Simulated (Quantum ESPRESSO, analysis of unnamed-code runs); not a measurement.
# P_F in BaF2 (Fm-3m): configuration coordinates (−1/−2) (Quantum ESPRESSO)

How strongly does a change of charge (−1/−2) at P_F couple to the lattice of BaF2 (Fm-3m)? Model: a cell of 54 host atoms with 1 F taken out and 1 P put in.

Calculated with Quantum ESPRESSO 7.5; Quantum ESPRESSO plane-wave DFT, PBE, GBRV 1.5 PBE potentials; two charge states of a defect supercell and the line between their minima.

### Step 1. The starting structure

The cell holds 54 atoms: 18 Ba, 35 F and 1 P. Its edges and angles: a = 8.868 Å, b = 13.302 Å, c = 13.302 Å, α = 60.0°, β = 60.0°, γ = 60.0°. It derives from BaF2. Nearest the centre at fractional (0.625, 0.417, 0.417): P41 at 0.02 Å, Ba49 at 2.70 Å, Ba40 at 2.72 Å, Ba13 at 2.72 Å, Ba43 at 2.73 Å, F30 at 3.12 Å, F6 at 3.13 Å, F12 at 3.13 Å. The cell carries charge −1.

The host's cell was relaxed beforehand at this level; the supercell's shortest repeat is 8.9 Å, and it is sampled at the zone centre.

### Step 2. Relaxation at charge −1

Each charge is relaxed from slightly displaced atoms, without symmetry and at a held total moment; a net charge is offset by a uniform background.

File pw.in:

```
&CONTROL
  calculation = 'relax'
  prefix = 'pwscf'
  outdir = './tmp'
  pseudo_dir = './pseudo'
  tprnfor = .true.
  disk_io = 'low'
  nstep = 90
  forc_conv_thr = 0.00047
  etot_conv_thr = 0.0001
/
&SYSTEM
  ibrav = 0
  nat = 54
  ntyp = 3
  ecutwfc = 45
  ecutrho = 360
  nbnd = 224
  occupations = 'smearing'
  smearing = 'fd'
  degauss = 0.00073499
  nspin = 2
  starting_magnetization(1) = 0.05
  starting_magnetization(2) = 0.0714
  starting_magnetization(3) = 0.1
  tot_magnetization = 1
  tot_charge = -1
  nosym = .true.
/
&ELECTRONS
  conv_thr = 5d-08
  electron_maxstep = 100
  mixing_beta = 0.3
/
&IONS
  ion_dynamics = 'bfgs'
/
ATOMIC_SPECIES
Ba   137.3270 ba_pbe_v1.uspp.F.UPF
F     18.9984 f_pbe_v1.4.uspp.F.UPF
P     30.9738 p_pbe_v1.5.uspp.F.UPF
CELL_PARAMETERS angstrom
   0.0000000000    6.2706177065    6.2706177065
   9.4059265597    0.0000000000    9.4059265597
   9.4059265597    9.4059265597    0.0000000000
ATOMIC_POSITIONS angstrom
Ba    -0.0214527107   -0.0337415161    0.0150844724
F      1.5479129045    1.5812377421    1.5535956821
F      4.6733529491    4.7290085005    4.7046962423
Ba     3.1529381518    3.1283173033    0.0105244132
F      4.6887918490    4.6948578841    1.5624312831
F      7.8770595602    7.8267670982    4.7080834367
Ba     6.2724853461    6.2807753013    0.0049491405
F      7.8458283337    7.8603536432    1.5609398273
F     10.9958927199   10.9662234817    4.6788965517
Ba     3.1488512838    0.0109657186    3.1233604217
F      4.6913851242    1.5787599030    4.6957913823
F      7.8340216396    4.7035336300    7.8429279547
Ba     6.2594710122    3.1501701104    3.1236280796
F      7.8314412010    4.7061946699    4.6931825705
F     10.9768760904    7.8354930935    7.8205180579
Ba     9.4149474849    6.2454393321    3.1450261120
F     10.9553368093    7.8341155776    4.6975080176
F     14.1024248537   10.9635214296    7.8085411359
Ba     6.2811240874    0.0215634304    6.2712123080
F      7.8619835318    1.5824360815    7.8336327313
F     10.9544246366    4.6747128581   10.9644545460
Ba     9.3941544902    3.1433257824    6.2774977333
F     10.9703077973    4.6876845033    7.8127530082
F     14.1230039361    7.8212907212   10.9805273458
Ba    12.5025943629    6.2646937629    6.2964656378
F     14.1015002669    7.8425865353    7.8376748682
F     17.2195459742   10.9674179135   10.9741044740
Ba     0.0319287017    3.1617953547    3.1424449601
F      1.5762816378    4.6986532065    4.7239067055
F      4.7137685622    7.8083923826    7.8338605232
Ba     3.1214344710    6.2900059552    3.1599431999
F      4.7118491516    7.8090134243    4.7015563041
F      7.8551332928   10.9836990691    7.8270768920
Ba     6.2851605592    9.4047622599    3.1485093777
F      7.8548417595   10.9556765269    4.6936515256
F     10.9602899321   14.0994574956    7.8591381901
Ba     3.1432482146    3.1477717633    6.2517984660
F      4.6953954908    4.6894689729    7.8102387111
F      7.8600774937    7.8375571719   10.9833761854
Ba     6.2751724136    6.2793331753    6.2483154472
P      7.8326786233    7.8206418367    7.8343493236
F     10.9738365275   10.9744412004   10.9741933737
Ba     9.4400339493    9.3943038271    6.2679166000
F     11.0016622228   11.0001142751    7.8507006242
F     14.1241264470   14.1314282254   10.9584376977
Ba     6.2906549001    3.1275832750    9.4074578582
F      7.8321237688    4.6776535430   10.9815434637
F     10.9682980641    7.8379711524   14.1088306588
Ba     9.3987211877    6.2863390524    9.4008691920
F     10.9709844583    7.8244163115   10.9765254574
F     14.0916858021   10.9718619293   14.0858390256
Ba    12.5560703304    9.3927064087    9.4012435503
F     14.1194535719   10.9607006142   10.9711774891
F     17.2534796836   14.0922035721   14.1243907193
K_POINTS gamma
```

On the command line:

```sh
OMP_NUM_THREADS=1 mpirun -n 4 pw.x -in pw.in > pw.out
```

Output:

```text
[shortened: banners, details of potentials and solvers, and blank lines are left out]
     gamma-point specific algorithms are used
     one sub-group per band group will be used
     scalapack distributed-memory algorithm (size of sub-group:  2*  2 procs)
     bravais-lattice index     =            0
     lattice parameter (alat)  =      16.7581  a.u.
     unit-cell volume          =    7487.5561 (a.u.)^3
     number of atoms/cell      =           54
     number of atomic types    =            3
     number of electrons       =       431.00 (up: 216.00, down: 215.00)
     number of Kohn-Sham states=          224
     kinetic-energy cutoff     =      45.0000  Ry
     charge density cutoff     =     360.0000  Ry
     scf convergence threshold =      5.0E-08
     mixing beta               =       0.3000
     number of iterations used =            8  plain     mixing
     energy convergence thresh.=      1.0E-04
     force convergence thresh. =      4.7E-04
     Exchange-correlation=  SLA  PW   PBX  PBC
                           (   1   4   3   4   0   0   0)
     nstep                     =           90
     crystal axes: (cart. coord. in units of alat)
               a(1) = (   0.000000   0.707107   0.707107 )
               a(2) = (   1.060660   0.000000   1.060660 )
               a(3) = (   1.060660   1.060660   0.000000 )
     PseudoPot. # 1 for Ba read from file:
     ba_pbe_v1.uspp.F.UPF
     Pseudo is Ultrasoft + core correction, Zval = 10.0
[...]
PseudoPot. # 2 for F  read from file:
     f_pbe_v1.4.uspp.F.UPF
     Pseudo is Ultrasoft, Zval =  7.0
     PseudoPot. # 3 for P  read from file:
     p_pbe_v1.5.uspp.F.UPF
     Pseudo is Ultrasoft + core correction, Zval =  5.0
[...]
atomic species   valence    mass     pseudopotential
     Ba               10.00   137.32700     Ba( 1.00)
     F                 7.00    18.99840     F ( 1.00)
     P                 5.00    30.97380     P ( 1.00)
     Starting magnetic structure
     atomic species   magnetization
     Ba              0.050
     F               0.071
     P               0.100
     No symmetry found
     site n.     atom                  positions (alat units)
         1        Ba     tau(   1) = (  -0.0024191  -0.0038049   0.0017010  )
         2        F      tau(   2) = (   0.1745505   0.1783084   0.1751914  )
         3        F      tau(   3) = (   0.5269911   0.5332671   0.5305255  )
         4        Ba     tau(   4) = (   0.3555414   0.3527650   0.0011868  )
[...]
number of k points=     1  Fermi-Dirac smearing, width (Ry)=  0.0007
                       cart. coord. in units 2pi/alat
        k(    1) = (   0.0000000   0.0000000   0.0000000), wk =   1.0000000
     Dense  grid:   431783 G-vectors     FFT dimensions: ( 108, 160, 160)
     Smooth grid:   152627 G-vectors     FFT dimensions: (  72, 108, 108)
     Generating pointlists ...
     new r_m :   0.1234 (alat units)  2.0687 (a.u.) for type    1
     new r_m :   0.1234 (alat units)  2.0687 (a.u.) for type    2
     new r_m :   0.1253 (alat units)  2.1004 (a.u.) for type    3
     starting charge     429.7298, renormalised to     431.0000
     Self-consistent Calculation
     iteration #  1     ecut=    45.00 Ry     beta= 0.30
     total energy              =   -2989.51369009 Ry
     estimated scf accuracy    <       7.47417807 Ry
     total magnetization       =     1.00 Bohr mag/cell
     absolute magnetization    =     3.54 Bohr mag/cell
     iteration #  2     ecut=    45.00 Ry     beta= 0.30
     total energy              =   -2990.57568493 Ry
     estimated scf accuracy    <       0.69333223 Ry
     total magnetization       =     1.00 Bohr mag/cell
[...]
iteration # 10     ecut=    45.00 Ry     beta= 0.30
     total energy              =   -2990.75479126 Ry
     estimated scf accuracy    <       0.00000106 Ry
     total magnetization       =     1.00 Bohr mag/cell
     absolute magnetization    =     1.11 Bohr mag/cell
[... 193 further cycles ...]
     iteration # 10     ecut=    45.00 Ry     beta= 0.30
     Magnetic moment per site  (integrated on atomic sphere of radius R)
     atom   1 (R=0.119)  charge=  6.0931  magn= -0.0000
     atom   2 (R=0.119)  charge=  7.2810  magn= -0.0000
     atom   3 (R=0.119)  charge=  7.3062  magn=  0.0125
     atom   4 (R=0.119)  charge=  6.0927  magn= -0.0000
[...]
End of self-consistent calculation
 ------ SPIN UP ------------
          k = 0.0000 0.0000 0.0000 ( 19068 PWs)   bands (ev):
   -20.1425 -20.0410 -20.0306 -20.0028 -19.9839 -19.9792 -19.9522 -19.9417
   -19.9387 -19.9365 -19.9223 -19.9104 -19.9022 -19.8693 -19.8467 -19.8076
   -19.6989 -19.6935 -16.4994 -16.3631 -16.3358 -16.2739 -16.2606 -16.2454
   -16.2328 -16.2322 -16.2097 -16.2047 -16.2003 -16.1749 -16.1731 -16.1657
[...]
------ SPIN DOWN ----------
          k = 0.0000 0.0000 0.0000 ( 19068 PWs)   bands (ev):
   -20.1415 -20.0411 -20.0301 -20.0027 -19.9837 -19.9791 -19.9511 -19.9408
   -19.9387 -19.9365 -19.9222 -19.9103 -19.8996 -19.8691 -19.8198 -19.7785
   -19.6970 -19.6917 -16.4777 -16.3633 -16.3359 -16.2735 -16.2603 -16.2451
   -16.2328 -16.2314 -16.2097 -16.2047 -16.2001 -16.1746 -16.1730 -16.1656
[...]
the spin up/dw Fermi energies are     8.7635    7.3510 ev
!    total energy              =   -2990.83066320 Ry
     estimated scf accuracy    <          7.9E-11 Ry
     smearing contrib. (-TS)   =      -0.00000000 Ry
     internal energy E=F+TS    =   -2990.83066320 Ry
     The total energy is F=E-TS. E is the sum of the following terms:
     one-electron contribution =   -1083.94763605 Ry
     hartree contribution      =     787.21447993 Ry
     xc contribution           =    -836.91275010 Ry
     ewald contribution        =   -1857.18475698 Ry
     total magnetization       =     1.00 Bohr mag/cell
     absolute magnetization    =     1.11 Bohr mag/cell
     convergence has been achieved in  10 iterations
     Forces acting on atoms (cartesian axes, Ry/au):
     atom    1 type  1   force =    -0.00001610    0.00006148    0.00001181
     atom    2 type  2   force =     0.00029499   -0.00022818   -0.00026124
     atom    3 type  2   force =    -0.00039901    0.00002338    0.00002216
     atom    4 type  1   force =    -0.00002123    0.00029056    0.00016540
[...]
Total force =     0.002026     Total SCF correction =     0.000015
     Energy error            =      1.5E-05 Ry
     Gradient error          =      5.4E-04 Ry/Bohr
     number of scf cycles    =  20
     number of bfgs steps    =  19
     energy             old  =   -2990.8306483354 Ry
     energy             new  =   -2990.8306632029 Ry
     CASE: energy            _new < energy            _old
     new trust radius        =       0.0027014575 bohr
     new conv_thr            =       0.0000000005 Ry
ATOMIC_POSITIONS (angstrom)
Ba              -0.0154999609       -0.0001045483        0.0011376121
F                1.5043475502        1.5469779164        1.5471077422
F                4.5135866957        4.7139355695        4.7119558947
Ba               3.1540229616        3.1157300689       -0.0077011111
[...]
Generating pointlists ...
     Self-consistent Calculation
     iteration #  1     ecut=    45.00 Ry     beta= 0.30
     total energy              =   -2990.83067153 Ry
     estimated scf accuracy    <       0.00000436 Ry
     total magnetization       =     1.00 Bohr mag/cell
     absolute magnetization    =     1.11 Bohr mag/cell
     iteration #  2     ecut=    45.00 Ry     beta= 0.30
     total energy              =   -2990.83067124 Ry
     estimated scf accuracy    <       0.00000129 Ry
     total magnetization       =     1.00 Bohr mag/cell
[...]
iteration #  8     ecut=    45.00 Ry     beta= 0.30
     total energy              =   -2990.83067147 Ry
     estimated scf accuracy    <          8.7E-10 Ry
     total magnetization       =     1.00 Bohr mag/cell
     absolute magnetization    =     1.11 Bohr mag/cell
     iteration #  9     ecut=    45.00 Ry     beta= 0.30
     Magnetic moment per site  (integrated on atomic sphere of radius R)
     atom   1 (R=0.119)  charge=  6.0929  magn= -0.0000
     atom   2 (R=0.119)  charge=  7.2811  magn= -0.0000
     atom   3 (R=0.119)  charge=  7.3064  magn=  0.0125
     atom   4 (R=0.119)  charge=  6.0928  magn= -0.0000
[...]
End of self-consistent calculation
 ------ SPIN UP ------------
          k = 0.0000 0.0000 0.0000 ( 19068 PWs)   bands (ev):
   -20.1429 -20.0420 -20.0305 -20.0033 -19.9836 -19.9780 -19.9517 -19.9408
   -19.9387 -19.9358 -19.9236 -19.9087 -19.9021 -19.8672 -19.8478 -19.8090
   -19.7005 -19.6952 -16.5032 -16.3670 -16.3396 -16.2745 -16.2606 -16.2459
   -16.2338 -16.2328 -16.2098 -16.2049 -16.2009 -16.1746 -16.1729 -16.1656
[...]
------ SPIN DOWN ----------
          k = 0.0000 0.0000 0.0000 ( 19068 PWs)   bands (ev):
   -20.1418 -20.0420 -20.0301 -20.0032 -19.9834 -19.9779 -19.9505 -19.9400
   -19.9387 -19.9358 -19.9235 -19.9086 -19.8994 -19.8670 -19.8212 -19.7800
   -19.6987 -19.6935 -16.4815 -16.3673 -16.3397 -16.2742 -16.2603 -16.2456
   -16.2338 -16.2320 -16.2098 -16.2048 -16.2007 -16.1743 -16.1728 -16.1655
[...]
the spin up/dw Fermi energies are     8.7640    7.3590 ev
!    total energy              =   -2990.83067147 Ry
     estimated scf accuracy    <          3.9E-10 Ry
     smearing contrib. (-TS)   =      -0.00000000 Ry
     internal energy E=F+TS    =   -2990.83067147 Ry
     The total energy is F=E-TS. E is the sum of the following terms:
     one-electron contribution =   -1084.02769834 Ry
     hartree contribution      =     787.25296800 Ry
     xc contribution           =    -836.91274852 Ry
     ewald contribution        =   -1857.14319260 Ry
     total magnetization       =     1.00 Bohr mag/cell
     absolute magnetization    =     1.11 Bohr mag/cell
     convergence has been achieved in   9 iterations
     Forces acting on atoms (cartesian axes, Ry/au):
     atom    1 type  1   force =    -0.00021774    0.00003127    0.00005219
     atom    2 type  2   force =     0.00019626   -0.00023667   -0.00025445
     atom    3 type  2   force =    -0.00046098    0.00001058    0.00002508
     atom    4 type  1   force =     0.00004951    0.00030574   -0.00000074
[...]
Total force =     0.001780     Total SCF correction =     0.000028
     Energy error            =      8.3E-06 Ry
     Gradient error          =      4.6E-04 Ry/Bohr
     bfgs converged in  21 scf cycles and  20 bfgs steps
     (criteria: energy <  1.0E-04 Ry, force <  4.7E-04 Ry/Bohr)
     End of BFGS Geometry Optimization
     Final energy             =   -2990.8306714707 Ry
Begin final coordinates
ATOMIC_POSITIONS (angstrom)
Ba              -0.0154999609       -0.0001045483        0.0011376121
F                1.5043475502        1.5469779164        1.5471077422
F                4.5135866957        4.7139355695        4.7119558947
Ba               3.1540229616        3.1157300689       -0.0077011111
[...]
End final coordinates
   JOB DONE.
```

Run time: 54 min. Hardware: 4 MPI ranks of Arm Neoverse V1, shared host; peak memory 3.6 GiB.

The steps of the relaxation:

```tsv
step	energy less that of the first step (eV)
0	0.0000
1	-0.2619
2	-0.5072
3	-0.7708
4	-0.8900
5	-0.9261
6	-0.9671
7	-1.0023
8	-1.0108
9	-1.0178
10	-1.0223
11	-1.0263
12	-1.0281
13	-1.0294
14	-1.0305
15	-1.0312
16	-1.0316
17	-1.0318
18	-1.0321
19	-1.0323
20	-1.0324
```

The atoms that moved most (Å):

```tsv
atom	dx	dy	dz	length
F30	-0.252	0.015	-0.013	0.252
F15	0.207	0.003	0.018	0.208
Ba49	0.113	-0.125	0.095	0.194
F6	-0.023	0.008	-0.185	0.187
F12	0.016	-0.185	-0.008	0.185
Ba43	0.078	0.103	-0.106	0.168
F33	0.007	0.165	0.015	0.166
Ba13	-0.118	0.066	0.089	0.162
```

Levels next to the filling edge at the end (bands from 1, the run's own zero):

```tsv
spin	band	energy (eV)	filled by count
up	212	3.002	yes
up	213	3.022	yes
up	214	6.203	yes
up	215	6.885	yes
up	216	6.901	yes
up	217	9.667	no
up	218	10.332	no
up	219	10.407	no
up	220	10.439	no
up	221	10.457	no
down	211	3.008	yes
down	212	3.013	yes
down	213	3.026	yes
down	214	7.109	yes
down	215	7.124	yes
down	216	7.585	no
down	217	9.673	no
down	218	10.336	no
down	219	10.410	no
down	220	10.444	no
```

From the first step to the last the energy fell by 1.032 eV, and the largest move was 0.25 Å (F30).

(Part 1 of 2 ends here.)

[Logs are printed without paths, hosts, clocks, repeated set-up lines and the standing remarks that a program may print on its own settings, such as how far it seeks lower states.]

[Hosts, paths, dates, database ids (printed as entryN), source tags and the programs' standing remarks are cut or masked in the printed files.]
